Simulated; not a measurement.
# SnO2 (Pnnm): G0W0 under other settings

A base run on SnO2 (Pnnm), then changed inputs.

Main program and level: unnamed code; G0W0 on LDA, plane waves, PAW; PAW set soft_1.

## 1. Starting point

The structure is orthorhombic, space group Pnnm (No. 58). The conventional cell has a = 4.788 Å, b = 4.867 Å, c = 3.241 Å, α = 90.00°, β = 90.00°, γ = 90.00°. Nearest to Sn lie 6 O at 2.09 to 2.10 Å. Nearest to O lie 3 Sn at 2.09 to 2.10 Å. Farther neighbours and most contacts between anions are not listed.

The cell and positions are those that the Materials Project relaxed with its own functionals (PBE, PBE+U or r2SCAN), kept fixed. This is not the form that SnO2 usually takes at ambient conditions.

## 2. The base run: 4×4×4 mesh, 171 empty bands, screening to 100 eV, PAW set soft_1 files

Now the one-shot GW correction: screening in the RPA, then the self-energy of the levels asked for. This step takes PAW set soft_1 files.

input.yaml reads:

```yaml
crystal:
  lattice:
    - [4.788004, 0.0, 0.0]
    - [0.0, 4.866582, 0.0]
    - [0.0, 0.0, 3.240898]
  atoms:
    - { symbol: Sn, position: [0.5, 0.5, 0.5] }
    - { symbol: Sn, position: [0.0, 0.0, 0.0] }
    - { symbol: O, position: [0.291855, 0.321042, 0.0] }
    - { symbol: O, position: [0.791855, 0.178958, 0.5] }
    - { symbol: O, position: [0.208145, 0.821042, 0.5] }
    - { symbol: O, position: [0.708145, 0.678958, 0.0] }
kpoints:
  mp_grid: { grid: [4, 4, 4] }
hamiltonian:
  xc: lda
  pseudopotentials: { kind: paw, paw: { folder: soft_1 }, xc_functional: pbe }
scf:
  occupations: { method: fixed }
gw:
  n_empty_bands: 171
  ecut_chi: 100
  qp_bands: [v2, c2]
  qp_kpoints: band_edges
  screening: { model: contour_deformation }
```

Run with:

```console
dft run input.yaml --threads 2 --pin off --max-ram 92160MiB --backend cuda --events-out ev --progress --plain --runs-dir out --devices 1 --max-vram 13GiB
```

Numbers of over 12 decimals in the logs are rounded to 6 here.

Log:

```text
GPUs: using 1 of 1 available (devices: 1).
Engine: dft, x86_64-unknown-linux-gnu
Pseudopotentials: kind: paw
Pseudopotential: Sn, paw, valence charge 14, recommended cutoff 420 eV (normal), soft_1/Sn.paw
Pseudopotential: O, paw, valence charge 6, recommended cutoff 420 eV (normal), soft_1/O.paw
Functional definition: SPW92
  exchange = slater_x
  correlation = pw_c
device memory: the entry about to start is reckoned to put 1.0 GiB on a device that reports 48.4 GiB free (of which the cap on the GPU budget leaves the run 13.0 GiB)
GPU FFT provider: cuFFT
GPU libraries: cuBLAS 13.8.2, cuFFT 12.4.0, cuSOLVER 12.3.4
Crystal: 6 atoms, lattice volume = 75.517 Å³
Basis set: ecut = 420 eV, 1479 PW (Γ)
Bands: 32, of which v1, the nominal top of the filled ones, is band 26 counted from 1 (25 counted from 0)
Symmetry: 8 space group operations
Space group: Pnnm (ITA 58), of the structure as read, at distance tolerance 4.2e-5 Å
k-points: 27 of 64
Non-local potential: Sn, projectors of the file, l = 0: 2, l = 1: 2, l = 2: 2, l = 3: 1
Non-local potential: O, projectors of the file, l = 0: 2, l = 1: 2, l = 2: 1
PAW form: soft (Blöchl's): semilocal exchange-correlation on the pseudo side does not see the compensation charge
PAW frozen core: Sn, regenerated for the run's functional, and the local potential with it (the file was generated under x = pbe(κ = 0.804, μ = 0.219515), c = pbe(β = 0.066725))
PAW frozen core: O, regenerated for the run's functional, and the local potential with it (the file was generated under x = pbe(κ = 0.804, μ = 0.219515), c = pbe(β = 0.066725))
PAW one-centre angular grid: Sn, 590 points (default); XC on 64 Gauss nodes
PAW one-centre angular grid: O, 110 points (default); XC on 64 Gauss nodes
Initial density: superposition of atomic densities (chi_scale 0.1, normalization cell, long waves kept (reshape's long-wave potential 0.00 eV rms))
Initial wavefunctions: pseudopotential atomic-orbital guess
GPU buffer pool allocated for 31104 grid points (all kernels)
GPU transforms: local potential and band sums: pruned to the plane-wave sphere, on 36×36×24
Functional: x = slater, c = lda
SCF iter   1: F=—  HF=-13980.935276 eV  |F-HF|=—  |Δ(HF+E_count)|=         —  Δρ=6.33e-2  dr2=2.15e0  ethr=3.10e-3  ⟨swp⟩=4.0  Hψ=3345  notcnv=0  defer=106
preconditioner: auto → Resta (q_TF=auto, 2.564 Å⁻¹)  ε∞=3.5  [insulator: Δε(μ)=1.030 eV  Ē_g=19.400 eV  n_scr=18 (ndim 8)  ℏωp=30.8 eV  f_vac=0.000  ε∞_Penn≈3.5]
SCF iter   2: F=—  HF=-13980.461484 eV  |F-HF|=—  |Δ(HF+E_count)|=   4.74e-1  Δρ=3.27e-2  dr2=4.12e-1  ethr=3.10e-3  ⟨swp⟩=2.9  Hψ=1794  notcnv=0  defer=108
SCF iter   3: F=—  HF=-13980.362559 eV  |F-HF|=—  |Δ(HF+E_count)|=   9.89e-2  Δρ=9.58e-3  dr2=6.90e-2  ethr=7.93e-4  ⟨swp⟩=3.0  Hψ=1539  notcnv=0  defer=108
[...]
gw.qp_kpoints: band_edges: 15 of 27 stored k-points solved, in 1 pass; an edge of the gap read off the rows below is read off those points alone
    valence top: of the k-points left out ik 19 came nearest to being solved in a further pass, in band 26 (counted from 1, as in the quasiparticle table): it holds the edge there only if its correction is more favourable than any solved in that band by at least 0.527 eV; those differ by 0.199 eV
    conduction bottom: of the k-points left out ik 21 came nearest to being solved in a further pass, in band 27 (counted from 1, as in the quasiparticle table): it holds the edge there only if its correction is more favourable than any solved in that band by at least 3.273 eV; those differ by 0.746 eV
  `?` marks the rows in doubt; gw_qp.tsv's column doubts and the gw_qp event give each row's grounds
    ik  band        ε_KS         Σx   Σc(E_QP)       V_xc       Z   E_QP_lin       E_QP  E_QP is
     0    25      7.6681   -26.1364     5.0264   -20.7783  0.7206     7.3320     7.3364  root
     0    26      8.2872   -26.1140     4.8616   -20.9164  0.7285     7.9469     7.9511  root
     0    27      8.9715   -15.6815    -2.5934   -19.1286  0.7927     9.8469     9.8252  root
     0    28     13.8104   -12.5264    -4.7603   -18.6382  0.7572    15.2241    15.1619  root ?
     1    25      7.6305   -26.3476     5.1648   -20.8098  0.7187     7.2514     7.2575  root
     1    26      7.9049   -26.3026     5.4980   -20.3511  0.7152     7.4409     7.4515  root
     1    27     11.4987   -16.0972    -3.4155   -20.7382  0.7761    12.7915    12.7243  root
     1    28     14.4857   -14.2216    -4.9025   -20.7562  0.7509    16.1507    16.1178  root ?
     2    25      7.2453   -26.0477     5.5976   -19.9593  0.7054     6.7336     6.7545  root
     2    26      7.2453   -26.0477     5.5976   -19.9593  0.7054     6.7336     6.7545  root
     2    27     13.7399   -14.9277    -4.5521   -21.0754  0.7586    15.3782    15.3355  root ?
     2    28     13.7399   -14.9277    -4.5521   -21.0754  0.7586    15.3782    15.3355  root ?
[...]
3    28     13.4004   -13.4795    -4.4648   -19.2661  0.7663    14.7975    14.7223  root ?
[...]
4    27     11.9534   -15.6246    -3.7094   -20.6052  0.7729    13.2952    13.2247  root ?
     4    28     14.2147   -14.6628    -4.7756   -21.0349  0.7454    15.8396    15.8112  root ?
[...]
8    27     13.9390   -14.9890    -4.5882   -21.1768  0.7557    15.5788    15.5387  root ?
[...]
22    25      7.7365   -26.3913     5.4134   -20.5464  0.7155     7.2947     7.3049  root
    22    26      7.7365   -26.3913     5.4134   -20.5464  0.7155     7.2947     7.3049  root
    22    27     12.9243   -14.8364    -4.2577   -20.4791  0.7862    14.4317    14.3093  root ?
    22    28     12.9243   -14.8364    -4.2577   -20.4791  0.7862    14.4317    14.3093  root ?
    26    25      7.6338   -26.4217     5.6113   -20.3357  0.7126     7.1478     7.1591  root
    26    26      7.6338   -26.4217     5.6113   -20.3357  0.7126     7.1478     7.1591  root
    26    27     12.5276   -13.6050    -4.2134   -19.1494  0.7845    13.9435    13.8585  root ?
    26    28     12.5276   -13.6050    -4.2134   -19.1494  0.7845    13.9435    13.8585  root ?
[key lines of the parts left out:]
SCF converged after 7 iterations
Free energy (F): -13980.346462 eV
Fermi energy:    8.287181 eV
```

It took 21 s on 1 × NVIDIA H100 80GB HBM3 (shared by 6 runs) with 2 threads of AMD EPYC 7R13 (Zen 3), shared host; peak memory 1.3 GiB.

Numbers from this step:

* bands summed: 197
* RPA ε∞ on this mesh (eigenvalues): 5.444, 5.903, 5.936
* plane waves in the screening matrix: 177
* q-points in the mesh: 64
* G0W0 gap on the mesh: 1.874 eV
* k of the valence top: 0, 0, 0
* k of the conduction bottom: 0, 0, 0
* starting gap on the mesh: 0.6843 eV
* Z at the valence top: 0.7285
* Z at the conduction bottom: 0.7927
* least direct G0W0 gap on the computed points: 1.874 eV

The gap on the mesh goes from 0.68 eV to 1.87 eV, a correction of +1.19 eV. Between the two edge states, bare exchange in place of the xc potential would open the gap by 8.64 eV, and correlation takes back 7.46 eV.

## 3. Variant: potentials

Other atomic data (norm-conserving) test the pseudisation: the cutoff goes from 420 to 1142.88 eV, with the same valence electrons.

This step: G0W0 on LDA, plane waves, norm-conserving pseudopotentials.

input.yaml, as its differences from that of step 2:

```diff
@@ -16,3 +16,3 @@
   xc: lda
-  pseudopotentials: { kind: paw, paw: { folder: soft_1 }, xc_functional: pbe }
+  pseudopotentials: { kind: nc }
 scf:
```

Log:

```text
GPUs: using 1 of 1 available (devices: 1).
[...]
GPU FFT provider: cuFFT
GPU libraries: cuBLAS 13.8.2, cuFFT 12.4.0, cuSOLVER 12.3.4
Crystal: 6 atoms, lattice volume = 75.517 Å³
Basis set: ecut = 1142.878222 eV, 6573 PW (Γ)
Bands: 32, of which v1, the nominal top of the filled ones, is band 26 counted from 1 (25 counted from 0)
[... 1 set-up line as in the run before ...]
[...]
k-points: 27 of 64
[...]
GPU buffer pool allocated for 104976 grid points (all kernels)
[...]
SCF iter   1: F=—  HF=-6075.583463 eV  |F-HF|=—  |Δ(HF+E_count)|=         —  Δρ=7.69e-2  dr2=2.84e0  ethr=3.10e-3  ⟨swp⟩=5.2  Hψ=3291  notcnv=0  defer=108
[...]
SCF iter   7: F=-6074.613883 eV  HF=-6074.613883 eV  |F-HF|=1.30e-9  |Δ(HF+E_count)|=   5.48e-8  Δρ=7.07e-6  dr2=3.08e-8  ethr=1.92e-10  ⟨swp⟩=10.8  Hψ=3730  notcnv=0
SCF 1 converged in 7 iterations: F = -6074.613883 eV  dr2 = 3.08e-8
[...]
3    25      7.9258   -26.3178     5.0747   -20.8920  0.7175     7.5692     7.5748  root
     3    26      8.2050   -26.2940     5.3439   -20.5153  0.7155     7.7607     7.7703  root
     3    27     10.5202   -16.3703    -2.7278   -20.1435  0.7814    11.6123    11.5657  root
     3    28     13.5839   -13.5522    -4.4264   -19.3499  0.7639    15.0361    14.9551  root ?
[...]
22    25      7.9605   -26.4632     5.4318   -20.5900  0.7125     7.5069     7.5191  root
    22    26      7.9605   -26.4632     5.4318   -20.5900  0.7125     7.5069     7.5191  root
    22    27     13.1075   -14.9155    -4.2005   -20.5578  0.7877    14.6758    14.5493  root ?
    22    28     13.1075   -14.9155    -4.2005   -20.5578  0.7877    14.6758    14.5493  root ?
    26    25      7.8621   -26.4977     5.6268   -20.3861  0.7098     7.3645     7.3773  root
    26    26      7.8621   -26.4977     5.6268   -20.3861  0.7098     7.3645     7.3773  root
    26    27     12.7174   -13.7069    -4.1598   -19.2527  0.7824    14.1939    14.1034  root ?
    26    28     12.7174   -13.7069    -4.1598   -19.2527  0.7824    14.1939    14.1034  root ?
[key lines of the parts left out:]
SCF converged after 7 iterations
Free energy (F): -6074.613883 eV
Fermi energy:    8.502752 eV
```

Wall time 37 s (1 × NVIDIA H100 80GB HBM3 (shared by 6 runs) with 2 threads); peak memory 1.8 GiB; 60 s of CPU time.

The G0W0 gap on the mesh is 1.907 eV.

Against the base:

```csv
setting,base,variant
files,PAW set soft_1,norm-conserving
```

| quantity | variant | base |
| --- | --- | --- |
| starting gap on the mesh | 0.670 | 0.684 |
| G0W0 gap on the mesh | 1.907 | 1.874 |
| least direct G0W0 gap on the computed points | 1.907 | 1.874 |
| Z at the valence top | 0.726 | 0.728 |
| Z at the conduction bottom | 0.791 | 0.793 |

## 4. Variant: potentials

This step: G0W0 on LDA, plane waves, PAW.

input.yaml, as its differences from that of step 3:

```diff
@@ -16,3 +16,3 @@
   xc: lda
-  pseudopotentials: { kind: nc }
+  pseudopotentials: { kind: paw, source: dft }
 scf:
```

Log:

```text
GPUs: using 1 of 1 available (devices: 1).
[...]
GPU FFT provider: cuFFT
GPU libraries: cuBLAS 13.8.2, cuFFT 12.4.0, cuSOLVER 12.3.4
Crystal: 6 atoms, lattice volume = 75.517 Å³
Basis set: ecut = 930 eV, 4843 PW (Γ)
Bands: 41, of which v1, the nominal top of the filled ones, is band 34 counted from 1 (33 counted from 0)
[... 1 set-up line as in the run before ...]
[...]
k-points: 27 of 64
[...]
GPU buffer pool allocated for 129600 grid points (all kernels)
[...]
SCF iter   1: F=—  HF=-21382.960248 eV  |F-HF|=—  |Δ(HF+E_count)|=         —  Δρ=7.22e-2  dr2=2.30e0  ethr=3.10e-3  ⟨swp⟩=4.1  Hψ=3774  notcnv=0  defer=135
[...]
SCF iter   8: F=-21382.145459 eV  HF=-21382.145459 eV  |F-HF|=5.09e-11  |Δ(HF+E_count)|=   6.01e-8  Δρ=2.86e-6  dr2=5.34e-9  ethr=1.47e-10  ⟨swp⟩=8.9  Hψ=3752  notcnv=0
SCF 1 converged in 8 iterations: F = -21382.145459 eV  dr2 = 5.34e-9
[...]
3    36     14.8899   -13.4712    -4.4630   -19.2623  0.7649    16.2910    16.2179  root ?
[...]
4    36     15.7065   -14.6670    -4.7723   -21.0466  0.7441    17.3345    17.3138  root ?
[...]
8    35     15.4289   -14.9943    -4.5882   -21.1878  0.7517    17.0664    17.0341  root ?
     8    36     15.4289   -14.9943    -4.5882   -21.1878  0.7517    17.0664    17.0341  root ?
[...]
22    33      9.2260   -26.3898     5.4072   -20.5443  0.7154     8.7767     8.7875  root
    22    34      9.2260   -26.3898     5.4072   -20.5443  0.7154     8.7767     8.7875  root
    22    35     14.4144   -14.8377    -4.2578   -20.4863  0.7890    15.9334    15.8052  root ?
    22    36     14.4144   -14.8377    -4.2578   -20.4863  0.7890    15.9334    15.8052  root ?
    26    33      9.1228   -26.4207     5.6050   -20.3329  0.7125     8.6284     8.6401  root
    26    34      9.1228   -26.4207     5.6050   -20.3329  0.7125     8.6284     8.6401  root
    26    35     14.0124   -13.6047    -4.2106   -19.1533  0.7843    15.4330    15.3503  root ?
    26    36     14.0124   -13.6047    -4.2106   -19.1533  0.7843    15.4330    15.3503  root ?
[key lines of the parts left out:]
SCF converged after 8 iterations
Free energy (F): -21382.145459 eV
Fermi energy:    9.777540 eV
```

It took 36 s on 1 × NVIDIA H100 80GB HBM3 (shared by 6 runs) with 2 threads; peak memory 1.7 GiB; 52 s of CPU time.

The G0W0 gap on the mesh is 1.887 eV.

Against the base:

| setting | base | variant |
| --- | --- | --- |
| files | PAW set soft_1 | hard PAW |

```
                                    quantity  variant   base
                    starting gap on the mesh    0.685  0.684
                        G0W0 gap on the mesh    1.887  1.874
least direct G0W0 gap on the computed points    1.887  1.874
                        Z at the valence top    0.728  0.728
                  Z at the conduction bottom    0.792  0.793
```

## 5. Variant: frequency model

A plasmon pole stands in for the full frequency dependence of the screening; this run shows what that costs in accuracy.

This step: G0W0 on LDA, plane waves, PAW; PAW set soft_1.

input.yaml, as its differences from that of step 4:

```diff
@@ -16,3 +16,3 @@
   xc: lda
-  pseudopotentials: { kind: paw, source: dft }
+  pseudopotentials: { kind: paw, paw: { folder: soft_1 }, xc_functional: pbe }
 scf:
@@ -24,2 +24,2 @@
   qp_kpoints: band_edges
-  screening: { model: contour_deformation }
+  screening: { model: godby_needs }
```

Log:

```text
GPUs: using 1 of 1 available (devices: 1).
[...]
GPU FFT provider: cuFFT
GPU libraries: cuBLAS 13.8.2, cuFFT 12.4.0, cuSOLVER 12.3.4
Crystal: 6 atoms, lattice volume = 75.517 Å³
Basis set: ecut = 420 eV, 1479 PW (Γ)
Bands: 32, of which v1, the nominal top of the filled ones, is band 26 counted from 1 (25 counted from 0)
[... 1 set-up line as in the run before ...]
[...]
k-points: 27 of 64
[...]
GPU buffer pool allocated for 31104 grid points (all kernels)
[...]
SCF iter   1: F=—  HF=-13980.935276 eV  |F-HF|=—  |Δ(HF+E_count)|=         —  Δρ=6.33e-2  dr2=2.15e0  ethr=3.10e-3  ⟨swp⟩=4.0  Hψ=3345  notcnv=0  defer=106
[...]
SCF iter   7: F=-13980.346462 eV  HF=-13980.346462 eV  |F-HF|=2.17e-8  |Δ(HF+E_count)|=   4.49e-7  Δρ=9.16e-6  dr2=7.11e-8  ethr=1.92e-10  ⟨swp⟩=8.4  Hψ=3978  notcnv=0
SCF 1 converged in 7 iterations: F = -13980.346462 eV  dr2 = 7.11e-8
[...]
0    25      7.6681   -26.1364     5.0336   -20.7783  0.7769     7.3428     7.3435  root
     0    26      8.2872   -26.1140     4.8843   -20.9164  0.7814     7.9732     7.9738  root
     0    27      8.9715   -15.6815    -2.4950   -19.1286  0.8273     9.9254     9.9236  root
     0    28     13.8104   -12.5264    -4.5240   -18.6382  0.8269    15.4181    15.3982  root
     1    25      7.6305   -26.3476     5.1660   -20.8098  0.7771     7.2578     7.2587  root
     1    26      7.9049   -26.3026     5.4854   -20.3511  0.7759     7.4373     7.4388  root
     1    27     11.4987   -16.0972    -3.2424   -20.7382  0.8150    12.9033    12.8973  root
     1    28     14.4857   -14.2216    -4.6713   -20.7562  0.8071    16.3624    16.3490  root
[...]
26    25      7.6338   -26.4217     5.5935   -20.3357  0.7740     7.1394     7.1413  root
    26    26      7.6338   -26.4217     5.5935   -20.3357  0.7740     7.1394     7.1413  root
    26    27     12.5276   -13.6050    -4.0312   -19.1494  0.8254    14.0486    14.0407  root
    26    28     12.5276   -13.6050    -4.0312   -19.1494  0.8254    14.0486    14.0407  root
[key lines of the parts left out:]
SCF converged after 7 iterations
Free energy (F): -13980.346462 eV
Fermi energy:    8.287181 eV
```

Run time: 26 s. Hardware: 1 × NVIDIA H100 80GB HBM3 (shared by 6 runs) with 2 threads; peak memory 1.3 GiB; 39 s of CPU time.

The G0W0 gap on the mesh is 1.950 eV.

Against the base:

```csv
setting,base,variant
frequency model,contour deformation,plasmon pole
```

```
                                    quantity  variant   base
                    starting gap on the mesh    0.684  0.684
                        G0W0 gap on the mesh    1.950  1.874
least direct G0W0 gap on the computed points    1.950  1.874
                        Z at the valence top    0.781  0.728
                  Z at the conduction bottom    0.827  0.793
```

## 6. Results

* base: 1.87 eV, 21 s
* potentials: 1.91 eV, 37 s
* potentials: 1.89 eV, 36 s
* frequency model: 1.95 eV, 26 s

**Reading.** Potentials: the gap moves by +0.03 eV (the plane-wave cutoff goes from 420 to 1142.88 eV). Potentials: the gap moves by +0.01 eV (the plane-wave cutoff goes from 420 to 930 eV). Frequency model: the gap moves by +0.08 eV. All runs here use a coarse mesh and modest cutoffs; they test settings and are not final values. The 4×4×4 mesh is coarse for this cell (its supercell is 13 Å along the shortest edge). The RPA ε∞ on it, from the LDA start, is 5.44, 5.90 and 5.94; such meshes misread the long-range screening, most where the gap is narrow. The many-body steps are scalar-relativistic: spin-orbit coupling is not in them.

[Paths, hosts, dates, memory and timing lines, banners, echoed tables and standing remarks are left out of the program output.]

[Logs are printed without paths, hosts, clocks, repeated set-up lines and the standing remarks that a program may print on its own settings, such as how far it seeks lower states.]

[Runs of the session that timed out or met a known fault of the program may be left out.]

[Cells called generated may have been cut or substituted from an entry of the Crystallography Open Database or the Materials Project.]

[Hosts, paths, dates, database ids (printed as entryN), source tags and the programs' standing remarks are cut or masked in the printed files.]
